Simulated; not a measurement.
# H_i (8-fold void) (+1) in a 72-atom cell of SiO2 (P3_221), part 2 of 2

One charge state (+1) of a hydrogen interstitial in SiO2 (P3_221), run in a cell of 72 host atoms with 1 H put in.

Plane-wave PAW DFT, PBEsol; relaxation and single points of a defect supercell at fixed charge in a uniform background.

So far. Step 2 (Geometry, PBEsol): Among the atoms that came to bonding distance: O59–H73 1.04 Å (from 2.28).

## 3. Single point

Level of this step: plane-wave PAW DFT, PBEsol; single point of a charged defect supercell on the structure relaxed with PBEsol; PAW set soft_1.

Defect states can disperse in a cell of this size, so the energy is taken again at a 2×2×2 shifted mesh, on the relaxed structure. This run also reports how far each state near the gap is spread.

The sampling is now a 2×2×2 shifted mesh.

The input, qp1.point/input.yaml:

```yaml
crystal:
  checkpoint: "../qp1.relax.run"
  host: checkpoint
total_charge: 1
basis:
  ecutwfc: 420
  xc_grid: 2
hamiltonian:
  xc: pbesol
  pseudopotentials: { kind: paw, paw: { folder: soft_1 }, xc_functional: pbe }
kpoints:
  mp_grid: { grid: [2, 2, 2], shift: [0.5, 0.5, 0.5] }
scf:
  occupations: { method: fermi_dirac, width: 0.01 }
  max_iter: 60
output:
  forces: true
  eigenvalues: true
  charged_corrections:
    epsilon: [2.49, 2.49, 2.52]
    static_epsilon: [4.63, 4.63, 4.85]
    defect_position: [1.0, 0.173757, 0.416667]
  eigenstates: { localisation: true }
  populations: true
  band_densities: [{ bands: [v1, v1] }, { bands: [c1, c1] }]
  write_density: true
  write_potential: true
  volumetric_format: npy
  elf: true
checkpoint:
  read: "../qp1.relax.run"
  write: "../qp1.point.run"
  compress: false
  write_wavefunctions: false
  write_every: 100000
```

The run is started by

```bash
$ dft run input.yaml --threads 4 --pin off --max-ram 7536MiB --backend cpu --events-out ev --progress --plain --runs-dir out
```

Numbers of over 12 decimals in the logs are rounded to 6 here.

Output:

```text
[...]
crystal.checkpoint: the structure is that of <dir>, a `relax` run, at its step 20: its result, under pbesol at a charge of 1 e; 73 atoms read, 0 with a starting moment; crystal.structure_sha256 for this input is
[...]
Crystal: 73 atoms, lattice volume = 923.038 Å³
Basis set: ecut = 420 eV, 18049 PW (Γ), exchange–correlation on 144×144×150 points (8 copies of the dense FFT grid, shifted against one another)
Bands: 265, of which v1, the nominal top of the filled ones, is band 192 counted from 1 (191 counted from 0)
Symmetry: 1 space group operations
[...]
k-points: 4 of 8 (time reversal used)
[...]
SCF iter   4: F=-41939.197611 eV  HF=-41939.197611 eV  |F-HF|=2.82e-8  |Δ(HF+E_count)|=   1.85e-7  Δρ=2.29e-6  dr2=5.00e-8  ethr=2.60e-11  ⟨swp⟩=11.8  Hψ=9058  notcnv=0
SCF 1 converged in 4 iterations: F = -41939.197611 eV  dr2 = 5.00e-8
[...]
SCF converged after 4 iterations
Free energy (F): -41939.197611 eV
[...]
Internal energy: -41939.197611 eV  (E = F + TS)
E sigma→0 (E₀):  -41939.197611 eV
Fermi energy:    5.287938 eV
[...]
--- Forces (eV/Å), atoms counted from 1 ---
  atom   1  Si    -0.00051994    -0.00409876     0.00209963
  atom   2  Si    -0.00083033    -0.00092043    -0.00013829
  [... 1 atom left out ...]
  atom   4  O     -0.00308650     0.00972100     0.00305644
  [... 2 atoms left out ...]
  atom   7  O      0.00074616     0.00566266     0.00261485
  [... 3 atoms left out ...]
  atom  11  Si    -0.00165799    -0.00279356     0.00173531
  [... 3 atoms left out ...]
  atom  15  O      0.00530217    -0.00114294    -0.00484743
  [... 23 atoms left out ...]
  atom  39  Si    -0.00548995    -0.00271096    -0.00439595
  [... 3 atoms left out ...]
  atom  43  O     -0.00049474     0.00027859     0.00393274
  [... 1 atom left out ...]
  atom  45  O      0.01100536     0.00237729     0.00221117
  [... 7 atoms left out ...]
  atom  53  O     -0.00031639    -0.00198646     0.00100951
  [... 5 atoms left out ...]
  atom  59  O     -0.01221211    -0.01177515     0.00238802
  [... 13 atoms left out ...]
  atom  73  H      0.01387303    -0.00468210    -0.00968464
  max |Σ_I F_I| component: 1.08e-4 eV/Å
[...]
F Makov-Payne    = n/a  (the rows are of the electrons' constant alone; dft place-levels tells what screens the charge)
[...]
--- Band table (eV) ---
[...]
[... further k-points left out ...]
--- Löwdin populations: 73 sites ---
  site symbol       q [e]
     0     Si      2.2914
     1     Si      2.2895
  [... 1 atom left out ...]
     3      O      6.7387
  [... 2 atoms left out ...]
     6      O      6.7307
  [... 3 atoms left out ...]
    10     Si      2.2982
  [... 3 atoms left out ...]
    14      O      6.7405
  [... 23 atoms left out ...]
    38     Si      2.2848
  [... 3 atoms left out ...]
    42      O      6.7275
  [... 1 atom left out ...]
    44      O      6.7340
  [... 7 atoms left out ...]
    52      O      6.7387
  [... 5 atoms left out ...]
    58      O      6.6264
  [... 13 atoms left out ...]
    72      H      0.5863
  spilling = 0.013702 (of n_electrons = 384.000000)
--- Band densities, each state counted as filled ---
  window                                       electrons  max residual (eV)  cut levels
  bands: [v1, v1]                               2.000000             1.7e-9           0
  bands: [c1, c1]                               2.000000             1.0e-4           0
```

Elapsed: 92 s, on 4 threads of Arm Neoverse V1, shared host; peak memory 4.3 GiB; 6 min of CPU time.

Reading the cycles: dr2 is the Hartree energy of the density residual (eV), the measure of convergence; HF is the Harris–Foulkes estimate of the energy, which meets the free energy F at convergence.

Under PBEsol at a 2×2×2 shifted mesh the largest force component on this structure is 0.01 eV/Å.

States next to the filling edge at the first k-point, on the run's own zero (eigenstates.tsv). The participation number counts the atoms that a state is spread over, of 73; bands count from 0.

```csv
spin,band,energy (eV),occupation,participation,largest share on,share
both,186,2.139,2.00,34.0,O62,0.06
both,187,2.190,2.00,37.5,O35,0.06
both,188,2.217,2.00,34.5,O24,0.05
both,189,2.257,2.00,28.1,O16,0.08
both,190,2.281,2.00,36.8,O14,0.05
both,191,2.294,2.00,27.5,O32,0.08
both,192,8.652,0.00,51.3,O59,0.05
both,193,9.265,0.00,47.8,O59,0.05
both,194,9.463,0.00,54.3,O9,0.03
both,195,9.632,0.00,56.5,O44,0.03
both,196,10.038,0.00,52.9,O14,0.04
```

Under PBEsol at the first k-point of a 2×2×2 shifted mesh, the highest filled state is spread over 27 of 73 atoms, and the lowest empty one, 6.36 eV above it, is spread over 51 of 73 atoms.

Valence electrons by atom (Löwdin), nearest atoms first, with the excess over far atoms of the same element, which can also hold differences between inequivalent host sites (the log counts sites from 0):

```csv
atom,distance from the centre (Å),electrons,excess
H73,1.51,0.586,-
O7,2.00,6.731,-0.005
O59,2.01,6.626,-0.109
O53,2.34,6.739,0.003
O4,2.35,6.739,0.003
Si11,2.37,2.298,0.009
Si39,2.42,2.285,-0.004
O15,2.46,6.740,0.005
```

Smooth density of the highest filled band in the ab plane at fractional z = 0.417, through the centre, with atoms of O and H within 0.45 Å of it.

Ten steps, logarithmic in the rise over the least value, from '_' (0.00 × 1e-2 Å⁻³) to '@' (2.98 × 1e-2 Å⁻³), each cell a mean:
```
____....____..::**##++--..____________________::::..____
__________--++##@@%%++::____________________..----..____
________..==##%%##++::..____________________......______
________::==++++--::..__________________________________
________..::::..________________________________________
______________......__________________________..________
____________..----::______________________..::..________
________::--==**==::________________..::::----..________
____..--**%%%%**==..______________..--======::__________
____::==##@@##==::________________..--==--::____________
____::==****==..____......________......________::::..__
____..----::..____--==--..____________________==++==::..
____........::----##**==..____________..----==%%##++::__
________..--**##%%@@**--..____________--**%%@@@@##==..__
________::++##%%%%##==..____________..++##@@##**==::____
________::==**++++--..______________::==**++::::..______
________..::::::::..________________..::--::____________
______________________________________..________________
__________________________________________::::..________
________..::..______________________..::--++==::________
______::++++--..__________________::==**####==..________
____::**%%##--__________________..--**##**++::__________
__..--****==..____......________..--====--::..__________
__..::----..____::====::..______....::....______________
```
Columns run along a (9.9 Å), rows up along b (9.9 Å). Atoms in or near the plane, at fractional coordinates: O at (0.29, 0.41), O at (0.16, 0.10), O at (0.28, 0.92), O at (0.21, 0.63), O at (0.79, 0.42), O at (0.71, 0.12), O at (0.84, 0.94), O at (0.72, 0.64), H at (0.97, 0.01).

Smooth density of the lowest empty band in the ab plane at fractional z = 0.417, through the centre, with atoms of O and H within 0.45 Å of it.

Ten steps, logarithmic in the rise over the least value, from '0' (0.02 × 1e-2 Å⁻³) to '9' (9.96 × 1e-2 Å⁻³), each cell a mean:
```
5422321343001122235664499646
4333314763011222345653799535
4333115640122222345542674244
3332102112222222345553223443
3222111123222223345665544433
2222222222222223345554334333
2222211100122223344333112333
2222025410122223332477402332
2210156501222222212687213332
2100254112222222102552133322
1100110122211111100112322211
1110112211001111112332110011
1112221123001111223322441011
1122212564001111222126751011
2222104762011111221046630122
2222103421222111221023212222
2232211134332111222222333322
3333323444432222233333333333
4443222344332222333321112334
4432232244332222332135303444
5424774244332222221487324455
5437862344322222103785244455
6436632443211221102433442246
7411123210001111111355436458
```
Columns run along a (9.9 Å), rows up along b (9.9 Å). Atoms in or near the plane, at fractional coordinates: O at (0.29, 0.41), O at (0.16, 0.10), O at (0.28, 0.92), O at (0.21, 0.63), O at (0.79, 0.42), O at (0.71, 0.12), O at (0.84, 0.94), O at (0.72, 0.64), H at (0.97, 0.01).

ELF in the ab plane at fractional z = 0.417, through the centre, with atoms of O and H within 0.45 Å of it. It is the smooth field of the valence electrons, not physical close to the nuclei.

Values, 13 rows by 16 columns, each cell a mean:
```
0.10 0.20 0.26 0.63 0.71 0.80 0.54 0.04 0.01 0.06 0.14 0.21 0.69 0.57 0.73 0.56
0.02 0.05 0.37 0.76 0.72 0.63 0.16 0.02 0.02 0.07 0.07 0.21 0.69 0.74 0.41 0.05
0.01 0.03 0.23 0.43 0.39 0.20 0.06 0.02 0.03 0.05 0.03 0.13 0.33 0.28 0.08 0.02
0.00 0.03 0.24 0.57 0.71 0.41 0.05 0.01 0.01 0.02 0.22 0.61 0.75 0.51 0.08 0.01
0.01 0.28 0.74 0.64 0.74 0.36 0.03 0.00 0.01 0.21 0.72 0.68 0.73 0.39 0.04 0.01
0.04 0.53 0.80 0.74 0.45 0.22 0.19 0.05 0.02 0.43 0.77 0.72 0.43 0.25 0.26 0.07
0.02 0.20 0.35 0.37 0.62 0.76 0.65 0.13 0.01 0.13 0.27 0.35 0.63 0.78 0.70 0.15
0.01 0.04 0.22 0.71 0.62 0.76 0.47 0.03 0.01 0.04 0.19 0.70 0.63 0.74 0.49 0.04
0.02 0.04 0.30 0.70 0.73 0.49 0.09 0.02 0.02 0.03 0.24 0.66 0.70 0.46 0.10 0.02
0.01 0.02 0.15 0.33 0.30 0.12 0.09 0.04 0.01 0.01 0.11 0.30 0.41 0.27 0.06 0.02
0.02 0.24 0.61 0.76 0.51 0.08 0.03 0.01 0.00 0.07 0.45 0.72 0.78 0.48 0.05 0.01
0.17 0.72 0.60 0.70 0.38 0.08 0.05 0.01 0.02 0.41 0.80 0.62 0.70 0.28 0.11 0.12
0.39 0.75 0.74 0.47 0.42 0.58 0.45 0.07 0.04 0.44 0.71 0.64 0.39 0.57 0.68 0.81
```
Columns run along a (9.9 Å), rows up along b (9.9 Å). Atoms in or near the plane, at fractional coordinates: O at (0.29, 0.41), O at (0.16, 0.10), O at (0.28, 0.92), O at (0.21, 0.63), O at (0.79, 0.42), O at (0.71, 0.12), O at (0.84, 0.94), O at (0.72, 0.64), H at (0.97, 0.01).

## 4. Summary of results

```yaml
charge: +1
total_moment: none, the run has no spin polarisation
energy_gained_in_the_first_finished_relaxation_of_this_state_as_set_up: 6.99 eV, from the start as set up
largest_displacement_from_the_places_given_at_the_start: 1.51 Å
neighbours_of_h73: O 1.04, O 1.64, Si 2.35, Si 2.38, O 2.53, O 2.64, O 2.65 Å
highest_filled_state_at_the_first_k_point: spread over 27 of 73 atoms
lowest_empty_state_at_the_first_k_point: 6.36 eV above it, spread over 51 of 73 atoms
```

At charge +1 the cell relaxes by 6.99 eV from its start (a figure that depends in part on that start) in its first finished relaxation; after the last one (PBEsol) atoms stand up to 1.51 Å from the places given at the start; at the first k-point the highest filled state is spread over 27 of 73 atoms and the lowest empty one lies 6.36 eV above it. The energy fell by 6.993 eV from the randomly displaced start; against the sites as typed, H73 ends farthest off, by 1.51 Å, once the mean shift is taken out. H73 ends 1.51 Å from where it was put, so the defect's name tells the start alone. Atoms in the farther half of the cell moved by 0.11 Å (median): the host may distort by itself, the coarse k-points may move its atoms, or the cell is too small for the defect's strain, so these moves and energies may not be those of an isolated defect. Keep in mind: PBEsol makes the gap too small and tends to spread out bound carriers.

[Logs are printed without paths, hosts, clocks, repeated set-up lines and the standing remarks that a program may print on its own settings, such as how far it seeks lower states.]

[Hosts, paths, dates, database ids (printed as entryN), source tags and the programs' standing remarks are cut or masked in the printed files.]

[A defect's name tells the site on which it was built; relaxed atoms can leave that site.]

[For some hosts the program warned that the k-mesh of the response run may be too coarse for force constants and the static dielectric constant; such warnings are not shown here.]
